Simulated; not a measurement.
# ZnO (P6_3mc): In_Zn, q = 0

Aim: the structure, spin and electronic states of In_Zn in ZnO (P6_3mc) with charge 0. The model is a cell of 72 host atoms with 1 Zn taken out and 1 In put in.

Calculated with an electronic-structure code; plane-wave PAW DFT, r2SCAN; relaxation and single points of a defect supercell.

## (1) The starting structure

The cell holds 72 atoms: 35 Zn, 36 O and 1 In. Cell: a = 9.705 Å, b = 9.705 Å, c = 10.424 Å, α = 90.0°, β = 90.0°, γ = 120.0°. It derives from ZnO (space group P6_3mc). Nearest the centre at fractional (0.444, 0.556, 0.500): In38 at 0.00 Å, O11 at 1.97 Å, O43 at 1.97 Å, O35 at 1.97 Å, O40 at 1.98 Å, Zn9 at 3.21 Å, Zn41 at 3.21 Å, Zn13 at 3.21 Å.

Known beforehand: the electronic dielectric constant, (5.30, 5.30, 5.34), and the static one, (10.07, 10.07, 10.93), from a response run on this crystal (DFPT, PBEsol) at that run's own cell.

The cell's shortest repeat is 9.7 Å.

Spin is on, and the cell's moment is fixed at 1 μB.

## (2) Geometry, r2SCAN

Random displacements of about 0.05 Å break the site symmetry at the start, so that the relaxation can reach a distorted minimum if there is one. Forces are taken at one point at (¼, ¼, ¼). The electron count is odd, so at least one spin is unpaired; this run locks the moment at 1 μB.

Contents of q0_M1.relax/input.yaml:

```yaml
crystal:
  lattice:
    - [9.70468648, 0.0, 0.0]
    - [-4.85234324, 8.40450503, 0.0]
    - [0.0, 0.0, 10.424417]
  atoms:
    - { symbol: Zn, position: [0.22222222, 0.11111111, 0.25020876] }
    - { symbol: Zn, position: [0.11111111, 0.22222222, 0.00020876] }
    - { symbol: O, position: [0.22222222, 0.11111111, 0.43994624] }
    - { symbol: O, position: [0.11111111, 0.22222222, 0.18994624] }
    - { symbol: Zn, position: [0.22222222, 0.11111111, 0.75020876] }
    - { symbol: Zn, position: [0.11111111, 0.22222222, 0.50020876] }
    - { symbol: O, position: [0.22222222, 0.11111111, 0.93994624] }
    - { symbol: O, position: [0.11111111, 0.22222222, 0.68994624] }
    - { symbol: Zn, position: [0.22222222, 0.44444444, 0.25020876] }
    - { symbol: Zn, position: [0.11111111, 0.55555556, 0.00020876] }
    - { symbol: O, position: [0.22222222, 0.44444444, 0.43994624] }
    - { symbol: O, position: [0.11111111, 0.55555556, 0.18994624] }
    - { symbol: Zn, position: [0.22222222, 0.44444444, 0.75020876] }
    - { symbol: Zn, position: [0.11111111, 0.55555556, 0.50020876] }
    - { symbol: O, position: [0.22222222, 0.44444444, 0.93994624] }
    - { symbol: O, position: [0.11111111, 0.55555556, 0.68994624] }
    - { symbol: Zn, position: [0.22222222, 0.77777778, 0.25020876] }
    - { symbol: Zn, position: [0.11111111, 0.88888889, 0.00020876] }
    - { symbol: O, position: [0.22222222, 0.77777778, 0.43994624] }
    - { symbol: O, position: [0.11111111, 0.88888889, 0.18994624] }
    - { symbol: Zn, position: [0.22222222, 0.77777778, 0.75020876] }
    - { symbol: Zn, position: [0.11111111, 0.88888889, 0.50020876] }
    - { symbol: O, position: [0.22222222, 0.77777778, 0.93994624] }
    - { symbol: O, position: [0.11111111, 0.88888889, 0.68994624] }
    - { symbol: Zn, position: [0.55555556, 0.11111111, 0.25020876] }
    - { symbol: Zn, position: [0.44444444, 0.22222222, 0.00020876] }
    - { symbol: O, position: [0.55555556, 0.11111111, 0.43994624] }
    - { symbol: O, position: [0.44444444, 0.22222222, 0.18994624] }
    - { symbol: Zn, position: [0.55555556, 0.11111111, 0.75020876] }
    - { symbol: Zn, position: [0.44444444, 0.22222222, 0.50020876] }
    - { symbol: O, position: [0.55555556, 0.11111111, 0.93994624] }
    - { symbol: O, position: [0.44444444, 0.22222222, 0.68994624] }
    - { symbol: Zn, position: [0.55555556, 0.44444444, 0.25020876] }
    - { symbol: Zn, position: [0.44444444, 0.55555556, 0.00020876] }
    - { symbol: O, position: [0.55555556, 0.44444444, 0.43994624] }
    - { symbol: O, position: [0.44444444, 0.55555556, 0.18994624] }
    - { symbol: Zn, position: [0.55555556, 0.44444444, 0.75020876] }
    - { symbol: In, position: [0.44444444, 0.55555556, 0.50020876] }
    - { symbol: O, position: [0.55555556, 0.44444444, 0.93994624] }
    - { symbol: O, position: [0.44444444, 0.55555556, 0.68994624] }
    - { symbol: Zn, position: [0.55555556, 0.77777778, 0.25020876] }
    - { symbol: Zn, position: [0.44444444, 0.88888889, 0.00020876] }
    - { symbol: O, position: [0.55555556, 0.77777778, 0.43994624] }
    - { symbol: O, position: [0.44444444, 0.88888889, 0.18994624] }
    - { symbol: Zn, position: [0.55555556, 0.77777778, 0.75020876] }
    - { symbol: Zn, position: [0.44444444, 0.88888889, 0.50020876] }
    - { symbol: O, position: [0.55555556, 0.77777778, 0.93994624] }
    - { symbol: O, position: [0.44444444, 0.88888889, 0.68994624] }
    - { symbol: Zn, position: [0.88888889, 0.11111111, 0.25020876] }
    - { symbol: Zn, position: [0.77777778, 0.22222222, 0.00020876] }
    - { symbol: O, position: [0.88888889, 0.11111111, 0.43994624] }
    - { symbol: O, position: [0.77777778, 0.22222222, 0.18994624] }
    - { symbol: Zn, position: [0.88888889, 0.11111111, 0.75020876] }
    - { symbol: Zn, position: [0.77777778, 0.22222222, 0.50020876] }
    - { symbol: O, position: [0.88888889, 0.11111111, 0.93994624] }
    - { symbol: O, position: [0.77777778, 0.22222222, 0.68994624] }
    - { symbol: Zn, position: [0.88888889, 0.44444444, 0.25020876] }
    - { symbol: Zn, position: [0.77777778, 0.55555556, 0.00020876] }
    - { symbol: O, position: [0.88888889, 0.44444444, 0.43994624] }
    - { symbol: O, position: [0.77777778, 0.55555556, 0.18994624] }
    - { symbol: Zn, position: [0.88888889, 0.44444444, 0.75020876] }
    - { symbol: Zn, position: [0.77777778, 0.55555556, 0.50020876] }
    - { symbol: O, position: [0.88888889, 0.44444444, 0.93994624] }
    - { symbol: O, position: [0.77777778, 0.55555556, 0.68994624] }
    - { symbol: Zn, position: [0.88888889, 0.77777778, 0.25020876] }
    - { symbol: Zn, position: [0.77777778, 0.88888889, 0.00020876] }
    - { symbol: O, position: [0.88888889, 0.77777778, 0.43994624] }
    - { symbol: O, position: [0.77777778, 0.88888889, 0.18994624] }
    - { symbol: Zn, position: [0.88888889, 0.77777778, 0.75020876] }
    - { symbol: Zn, position: [0.77777778, 0.88888889, 0.50020876] }
    - { symbol: O, position: [0.88888889, 0.77777778, 0.93994624] }
    - { symbol: O, position: [0.77777778, 0.88888889, 0.68994624] }
  host:
    repeats: [3, 3, 2]
    atoms:
      - { symbol: Zn, position: [0.66666667, 0.33333333, 0.50041752] }
      - { symbol: Zn, position: [0.33333333, 0.66666667, 0.00041752] }
      - { symbol: O, position: [0.66666667, 0.33333333, 0.87989248] }
      - { symbol: O, position: [0.33333333, 0.66666667, 0.37989248] }
basis:
  ecutwfc: 500
  xc_grid: 2
hamiltonian:
  xc: r2scan
  pseudopotentials: { kind: paw, paw: { folder: soft_1 } }
kpoints:
  mp_grid: { grid: [1, 1, 1], shift: [0.25, 0.25, 0.25] }
magnetization:
  spin_polarized: true
  initial_magnetization: 1
  spin_locking: { lock_magnetization: hard }
scf:
  occupations: { method: fixed }
  max_iter: 80
output:
  forces: true
  charged_corrections:
    epsilon: [5.3, 5.3, 5.34]
    static_epsilon: [10.07, 10.07, 10.93]
    defect_position: [0.444444, 0.555556, 0.500209]
relax:
  f_tol: 0.02
  max_steps: 80
  random_displacement: { amplitude: 0.05, seed: 2925 }
checkpoint:
  write: "../q0_M1.relax.run"
  compress: false
  write_wavefunctions: true
  write_every: 100000
```

The run is started by

```console
$ dft run input.yaml --threads 4 --pin off --max-ram 15073MiB --backend cpu --events-out ev --progress --plain --runs-dir out
```

Numbers of over 12 decimals in the logs are rounded to 6 here.

The program printed:

```text
[... repeated set-up lines and file paths are left out, and long positions are rounded to six places ...]
Warning: This run holds its total moment fixed (magnetization.spin_locking.lock_magnetization: hard) and mixes its density by anderson or broyden (scf.mixing.algorithm, typed or taken by auto). [...]
Engine: dft, aarch64-unknown-linux-gnu
Pseudopotentials: kind: paw
Pseudopotential: Zn, paw, valence charge 12, recommended cutoff 500 eV (meta_gga), soft_1/Zn.paw
Pseudopotential: O, paw, valence charge 6, recommended cutoff 500 eV (meta_gga), soft_1/O.paw
Pseudopotential: In, paw, valence charge 13, recommended cutoff 500 eV (meta_gga), soft_1/In.paw
Functional definition: r2SCAN
  parameter k0 = 0.174
  parameter k1 = 0.065
  parameter a1 = 4.9479
  exchange = r2scan_x(k0 = k0, k1 = k1, a1 = a1)
  correlation = r2scan_c
Crystal: 72 atoms, lattice volume = 850.248 Å³
Basis set: ecut = 500 eV, 21561 PW (Γ), exchange–correlation on 144×144×160 points (8 copies of the dense FFT grid, shifted against one another)
Bands: 397, of which v1, the nominal top of the filled ones, is band 325 counted from 1 (324 counted from 0)
Symmetry: 1 space group operations
k-points: 1
Non-local potential: Zn, projectors of the file, l = 0: 2, l = 1: 2, l = 2: 3, l = 3: 1
Non-local potential: O, projectors of the file, l = 0: 2, l = 1: 2, l = 2: 1
Non-local potential: In, projectors of the file, l = 0: 2, l = 1: 2, l = 2: 2, l = 3: 1
PAW form: soft (Blöchl's): semilocal exchange-correlation on the pseudo side does not see the compensation charge
PAW frozen core: Zn, regenerated for the run's functional (the file was generated under x = pbe(κ = 0.804, μ = 0.219515), c = pbe(β = 0.066725))
PAW frozen core: O, regenerated for the run's functional (the file was generated under x = pbe(κ = 0.804, μ = 0.219515), c = pbe(β = 0.066725))
PAW frozen core: In, regenerated for the run's functional (the file was generated under x = pbe(κ = 0.804, μ = 0.219515), c = pbe(β = 0.066725))
PAW one-centre angular grid: Zn, 590 points (default); XC on 160 Gauss nodes
PAW one-centre angular grid: O, 302 points (default); XC on 160 Gauss nodes
PAW one-centre angular grid: In, 590 points (default); XC on 160 Gauss nodes
Initial density: superposition of atomic densities (chi_scale 0.1, normalization cell, long waves kept (reshape's long-wave potential 0.07 eV rms))
Starting moments: Σ|m| = 1 μB on 72 of 72 sites
Initial wavefunctions: pseudopotential atomic-orbital guess
Functional: x = r2scan, c = r2scan; τ floored in thin density (d = 2e-4 eV/Å³)
SCF iter   1: F=—  HF=-142518.681184 eV  |F-HF|=—  |Δ(HF+E_count)|=         —  Δρ=6.24e-2 (↑5.99e-2 ↓6.24e-2)  dr2=6.70e1  dr2_τ=4.10e-1  dr2_m=1.50e-2  M=1.000 μB ∫|m|=1.001 μB  β_m=1.20  ethr=3.10e-3  ⟨swp⟩=4.0  Hψ=2904  notcnv=0  defer=140
preconditioner: auto → Resta (q_TF=auto, 2.608 Å⁻¹)  ε∞=5.7  [insulator: Δε(μ)=0.808 eV  Ē_g=15.030 eV  n_scr=242 (ndim 8)  ℏωp=32.4 eV  f_vac=0.000  ε∞_Penn≈5.7]
spin=Collinear: Resta preconditioning applied to the charge; magnetization (m = ρ↑ − ρ↓) channel mixes plain (no charge-response kernel on spin).
SCF iter   2: F=—  HF=-142504.038832 eV  |F-HF|=—  |Δ(HF+E_count)|=    1.46e1  Δρ=3.26e-2 (↑3.26e-2 ↓3.24e-2)  dr2=2.16e1  dr2_τ=8.56e-2  dr2_m=2.82e-4  M=1.000 μB ∫|m|=1.029 μB  β_m=1.20  ethr=3.10e-3  ⟨swp⟩=2.0  Hψ=1442  notcnv=0  defer=138  κ⁻¹=1.0e0(r=1)
SCF iter   3: F=—  HF=-142501.498958 eV  |F-HF|=—  |Δ(HF+E_count)|=    2.54e0  Δρ=8.70e-3 (↑8.60e-3 ↓8.70e-3)  dr2=2.48e0  dr2_τ=1.43e-2  dr2_m=9.85e-4  M=1.000 μB ∫|m|=1.059 μB  β_m=1.20  ethr=3.10e-3  ⟨swp⟩=2.0  Hψ=1233  notcnv=0  defer=138  κ⁻¹=1.5e-2(r=2)
SCF iter   4: F=—  HF=-142501.069419 eV  |F-HF|=—  |Δ(HF+E_count)|=   4.30e-1  Δρ=4.44e-3 (↑4.16e-3 ↓4.44e-3)  dr2=4.44e-1  dr2_τ=6.24e-3  dr2_m=1.63e-3  M=1.000 μB ∫|m|=1.056 μB  β_m=1.20  ethr=3.81e-4  ⟨swp⟩=2.0  Hψ=1335  notcnv=0  defer=141  κ⁻¹=8.1e-3(r=3)
SCF iter   5: F=—  HF=-142501.406763 eV  |F-HF|=—  |Δ(HF+E_count)|=   3.37e-1  Δρ=3.65e-3 (↑3.65e-3 ↓3.50e-3)  dr2=1.82e-1  dr2_τ=1.49e-3  dr2_m=1.14e-4  M=1.000 μB ∫|m|=1.059 μB  β_m=1.20  ethr=6.85e-5  ⟨swp⟩=2.0  Hψ=1231  notcnv=0  defer=141  κ⁻¹=7.3e-4(r=4)
SCF iter   6: F=—  HF=-142501.490577 eV  |F-HF|=—  |Δ(HF+E_count)|=   8.38e-2  Δρ=1.08e-3 (↑6.75e-4 ↓1.08e-3)  dr2=1.92e-2  dr2_τ=1.71e-4  dr2_m=5.66e-4  M=1.000 μB ∫|m|=1.059 μB  β_m=1.20  ethr=2.81e-5  ⟨swp⟩=2.5  Hψ=1346  notcnv=0  defer=141  κ⁻¹=2.3e-4(r=5)
SCF iter   7: F=—  HF=-142501.478193 eV  |F-HF|=—  |Δ(HF+E_count)|=   1.24e-2  Δρ=5.16e-4 (↑5.16e-4 ↓4.98e-4)  dr2=5.15e-3  dr2_τ=4.55e-5  dr2_m=1.02e-5  M=1.000 μB ∫|m|=1.058 μB  β_m=1.20  ethr=2.96e-6  ⟨swp⟩=2.5  Hψ=982  notcnv=0  defer=141  κ⁻¹=3.1e-5(r=6)
SCF iter   8: F=—  HF=-142501.480548 eV  |F-HF|=—  |Δ(HF+E_count)|=   2.35e-3  Δρ=3.25e-4 (↑3.25e-4 ↓3.06e-4)  dr2=9.96e-4  dr2_τ=1.25e-5  dr2_m=2.30e-6  M=1.000 μB ∫|m|=1.058 μB  β_m=1.20  ethr=7.94e-7  ⟨swp⟩=2.0  Hψ=1241  notcnv=0  defer=141  κ⁻¹=1.1e-5(r=7)
SCF iter   9: F=—  HF=-142501.488324 eV  |F-HF|=—  |Δ(HF+E_count)|=   7.78e-3  Δρ=3.53e-4 (↑3.53e-4 ↓3.42e-4)  dr2=1.88e-3  dr2_τ=5.27e-6  dr2_m=3.28e-7  M=1.000 μB ∫|m|=1.057 μB  β_m=1.20  ethr=1.53e-7  ⟨swp⟩=2.0  Hψ=1313  notcnv=0  defer=141  κ⁻¹=1.2e-6(r=8)
[...]
relax step   2: F+E_penalty+E_count = -142502.49485625 eV  Δ(F+E_penalty+E_count) = -1.008e0 eV  max|allowed force component| = 8.579e-1 eV/Å  Δτ_max = 0.0869 Å  (8 SCF iters, dr2 threshold 1.00e-4 eV, accepted)
relax step   3: F+E_penalty+E_count = -142502.97652189 eV  Δ(F+E_penalty+E_count) = -4.817e-1 eV  max|allowed force component| = 5.683e-2 eV/Å  Δτ_max = 0.0640 Å  (8 SCF iters, dr2 threshold 4.60e-5 eV, accepted)
relax step   4: F+E_penalty+E_count = -142502.98015521 eV  Δ(F+E_penalty+E_count) = -3.633e-3 eV  max|allowed force component| = 2.838e-2 eV/Å  Δτ_max = 0.0126 Å  (9 SCF iters, accepted)
[...]
relax step   5: F+E_penalty+E_count = -142502.98058435 eV  Δ(F+E_penalty+E_count) = -4.291e-4 eV  max|allowed force component| = 5.210e-3 eV/Å  Δτ_max = 0.0077 Å  (8 SCF iters, accepted)
NSCF: frozen V_eff on 1 k-points
the band table was solved once a step of the walk had ended and its energy, with any forces and stress, was formed, with the checks that follow a solve (3103 applications of the Hamiltonian). They found nothing against the state; [...]
iter 1 solved again at ethr=5.56e-12 eV; its pass at ethr=3.10e-3 eV (dr2=3.61e-8 eV) is discarded
SCF iter   1: F=—  HF=-142502.980584 eV  |F-HF|=—  |Δ(HF+E_count)|=         —  Δρ=1.19e-6 (↑1.19e-6 ↓1.17e-6)  dr2=3.60e-8  dr2_τ=2.19e-10  dr2_m=2.64e-10  M=1.000 μB ∫|m|=1.058 μB  β_m=1.20  ethr=5.56e-12  ⟨swp⟩=3.0  Hψ=2835  notcnv=0
SCF iter   2: F=-142502.980584 eV  HF=-142502.980584 eV  |F-HF|=8.03e-9  |Δ(HF+E_count)|=   9.34e-9  Δρ=8.49e-7 (↑8.46e-7 ↓8.49e-7)  dr2=2.00e-8  dr2_τ=1.07e-10  dr2_m=1.09e-11  M=1.000 μB ∫|m|=1.058 μB  ethr=5.55e-12  ⟨swp⟩=3.0  Hψ=1461  notcnv=0
SCF 6 converged in 2 iterations: F = -142502.980584 eV  dr2 = 2.00e-8
NSCF: frozen V_eff on 1 k-points
the band table was solved once a step of the walk had ended and its energy, with any forces and stress, was formed, with the checks that follow a solve (2233 applications of the Hamiltonian). They found nothing against the state; [...]
SCF converged after 2 iterations
Stability not checked: this state was not tested for a lower state beside it, because the mixer in use, unlike msr1, does not test its closes by its own steps (another_mixer; see scf.mixing.algorithm and scf.lower_state_search)
Magnetization: 1.0000 μB (325.0000 up, 324.0000 down)
Absolute magnetization: 1.0667 μB (∫|ρ↑−ρ↓|, with the PAW one-centre terms)
Spin contamination: 0.0004 ħ² per cell (⟨S²⟩ above its minimum at these occupations)
Per-site moments (μB) at R_I (Å): [(0.00105021, 0.810290), (0.00114248, 0.810448), (0.013272, 0.810142), [... 69 left out ...]
Free energy (F): -142502.980584 eV
Harris-Foulkes:  -142502.980584 eV  (|F-HF|=8.03e-9)
Internal energy: -142502.980584 eV  (E = F + TS)
E sigma→0 (E₀):  -142502.980584 eV
Fermi energy:    9.478313 (↑ 9.478313, ↓ 6.889715) eV
--- Per-component energies (eV) ---
  E_band       = 881.370182
  E_kinetic    = 11424.537409
  E_local      = -78974.982658  (includes V_loc(G=0)·N_el)
  E_nonlocal   = 31310.509683
  E_hartree    = 29821.868642
  E_xc         = -5109.971671
  E_vxc        = -5533.767951  (∫ρ·V_xc dr)
  E_paw        = -77325.246775  (= ΣΔE_a)
  E_vpaw       = -17315.642263  (= ΣTr[D̂ρ^β])
  E_aug_tail   = 0.011351  (compensation charges beyond the density's cutoff)
  E_vtau       = 326.967445  (kinetic-family band-sum trace: ∫τ·v_τ [+ j·A + Jᵃ·Aᵃ] dr)
  E_ewald      = -53643.130644
  E_core_change = -6.575921  (= ΣΔE_core)
  E_smearing   = -0.000000  (= −TS)
  E_closure    = -0.000000  (closes the sum)
  Σ components = -142502.980584   (vs F -142502.980584, Δ=0.00e0)
--- Forces (eV/Å), atoms counted from 1 ---
  atom   1  Zn     0.00024962    -0.00170074     0.00061891
  atom   2  Zn     0.00102147    -0.00180736    -0.00170642
  [... 6 atoms left out ...]
  atom   9  Zn     0.00157908    -0.00143669     0.00171503
  [... 1 atom left out ...]
  atom  11  O     -0.00264630    -0.00129581    -0.00062634
  [... 1 atom left out ...]
  atom  13  Zn     0.00185125    -0.00009125    -0.00167711
  [... 19 atoms left out ...]
  atom  33  Zn    -0.00093649    -0.00161438     0.00127365
  [... 1 atom left out ...]
  atom  35  O     -0.00010772     0.00514574     0.00141263
  [... 2 atoms left out ...]
  atom  38  In    -0.00498074     0.00123873    -0.00248521
  [... 1 atom left out ...]
  atom  40  O      0.00175326    -0.00278913     0.00251145
  atom  41  Zn     0.00072037     0.00049216     0.00173107
  [... 1 atom left out ...]
  atom  43  O      0.00345673     0.00083955    -0.00322311
  [... 1 atom left out ...]
  atom  45  Zn     0.00123524     0.00032814    -0.00010713
  [... 27 atoms left out ...]
  max |Σ_I F_I| component: 2.07e-2 eV/Å
--- Band table (eV) ---
  k-point 0 ↑: bands = ["-12.1058", "-12.0132", "-11.9700", "-11.9474", [... 389 left out ...] "17.8745", "17.9337", "17.9527", "17.9896"]
  k-point 0 ↓: bands = ["-12.0602", "-11.9672", "-11.9241", "-11.9032", [... 389 left out ...] "17.9091", "17.9651", "17.9790", "18.0169"]
--- Relaxed structure (5 steps of the walk, 5 accepted, 0 SCFs on fresh bases) ---
  F+E_penalty+E_count = -142502.98058435 eV   max|allowed force component| = 5.210e-3 eV/Å
  atoms:
    - { symbol: Zn, position: [0.222582, 0.111362, 0.250373] }
    - { symbol: Zn, position: [0.110455, 0.221039, 0.000248] }
    [... 6 atoms left out ...]
    - { symbol: Zn, position: [0.218576, 0.443141, 0.243656] }
    [... 1 atom left out ...]
    - { symbol: O, position: [0.211038, 0.439046, 0.436037] }
    [... 1 atom left out ...]
    - { symbol: Zn, position: [0.217532, 0.442714, 0.756211] }
    [... 19 atoms left out ...]
    - { symbol: Zn, position: [0.558350, 0.443081, 0.243683] }
    [... 1 atom left out ...]
    - { symbol: O, position: [0.561685, 0.439429, 0.436033] }
    [... 2 atoms left out ...]
    - { symbol: In, position: [0.444831, 0.556446, 0.499522] }
    [... 1 atom left out ...]
    - { symbol: O, position: [0.444613, 0.556531, 0.700048] }
    - { symbol: Zn, position: [0.558189, 0.782816, 0.243748] }
    [... 1 atom left out ...]
    - { symbol: O, position: [0.562019, 0.790309, 0.436105] }
    [... 1 atom left out ...]
    - { symbol: Zn, position: [0.558373, 0.783681, 0.756194] }
    [... 27 atoms left out ...]
```

Elapsed: 5.6 min, on 4 threads of Arm Neoverse V2, shared host; peak memory 5.1 GiB; 22 min of CPU time.

Step by step:

```tsv
step	energy less that of the first step (eV)	largest force component (eV/Å)
1	0.0000	2.5740
2	-1.0078	0.8579
3	-1.4895	0.0568
4	-1.4931	0.0284
5	-1.4935	0.0052
```

The atoms that moved most (Å, from the sites as typed, ahead of the random displacement, the mean shift of all atoms taken out):

```tsv
atom	dx	dy	dz	length
O43	0.002	0.099	-0.043	0.108
O35	0.084	-0.049	-0.044	0.107
O11	-0.082	-0.052	-0.044	0.107
O40	-0.003	0.002	0.102	0.102
Zn33	0.034	-0.018	-0.071	0.081
Zn41	0.001	0.036	-0.071	0.079
Zn9	-0.029	-0.018	-0.072	0.079
Zn45	-0.001	0.043	0.059	0.073
```

The largest force component ends at 0.0052 eV/Å, within the tolerance of 0.02 eV/Å. The energy fell by 1.49 eV, counted from the randomly displaced start.

Neighbours of In38 at the end:

```tsv
atom	distance (Å)
O11	2.073
O43	2.074
O35	2.074
O40	2.090
O36	3.180
Zn41	3.275
Zn9	3.276
Zn33	3.279
Zn14	3.280
Zn70	3.281
Zn46	3.282
Zn6	3.282
Zn30	3.283
Zn62	3.284
Zn37	3.285
Zn45	3.287
```

[end of part 1 of 2]

[Logs are printed without paths, hosts, clocks, repeated set-up lines and the standing remarks that a program may print on its own settings, such as how far it seeks lower states.]

[Hosts, paths, dates, database ids (printed as entryN), source tags and the programs' standing remarks are cut or masked in the printed files.]

[A defect's name tells the site on which it was built; relaxed atoms can leave that site.]

[For some hosts the program warned that the k-mesh of the response run may be too coarse for force constants and the static dielectric constant; such warnings are not shown here.]
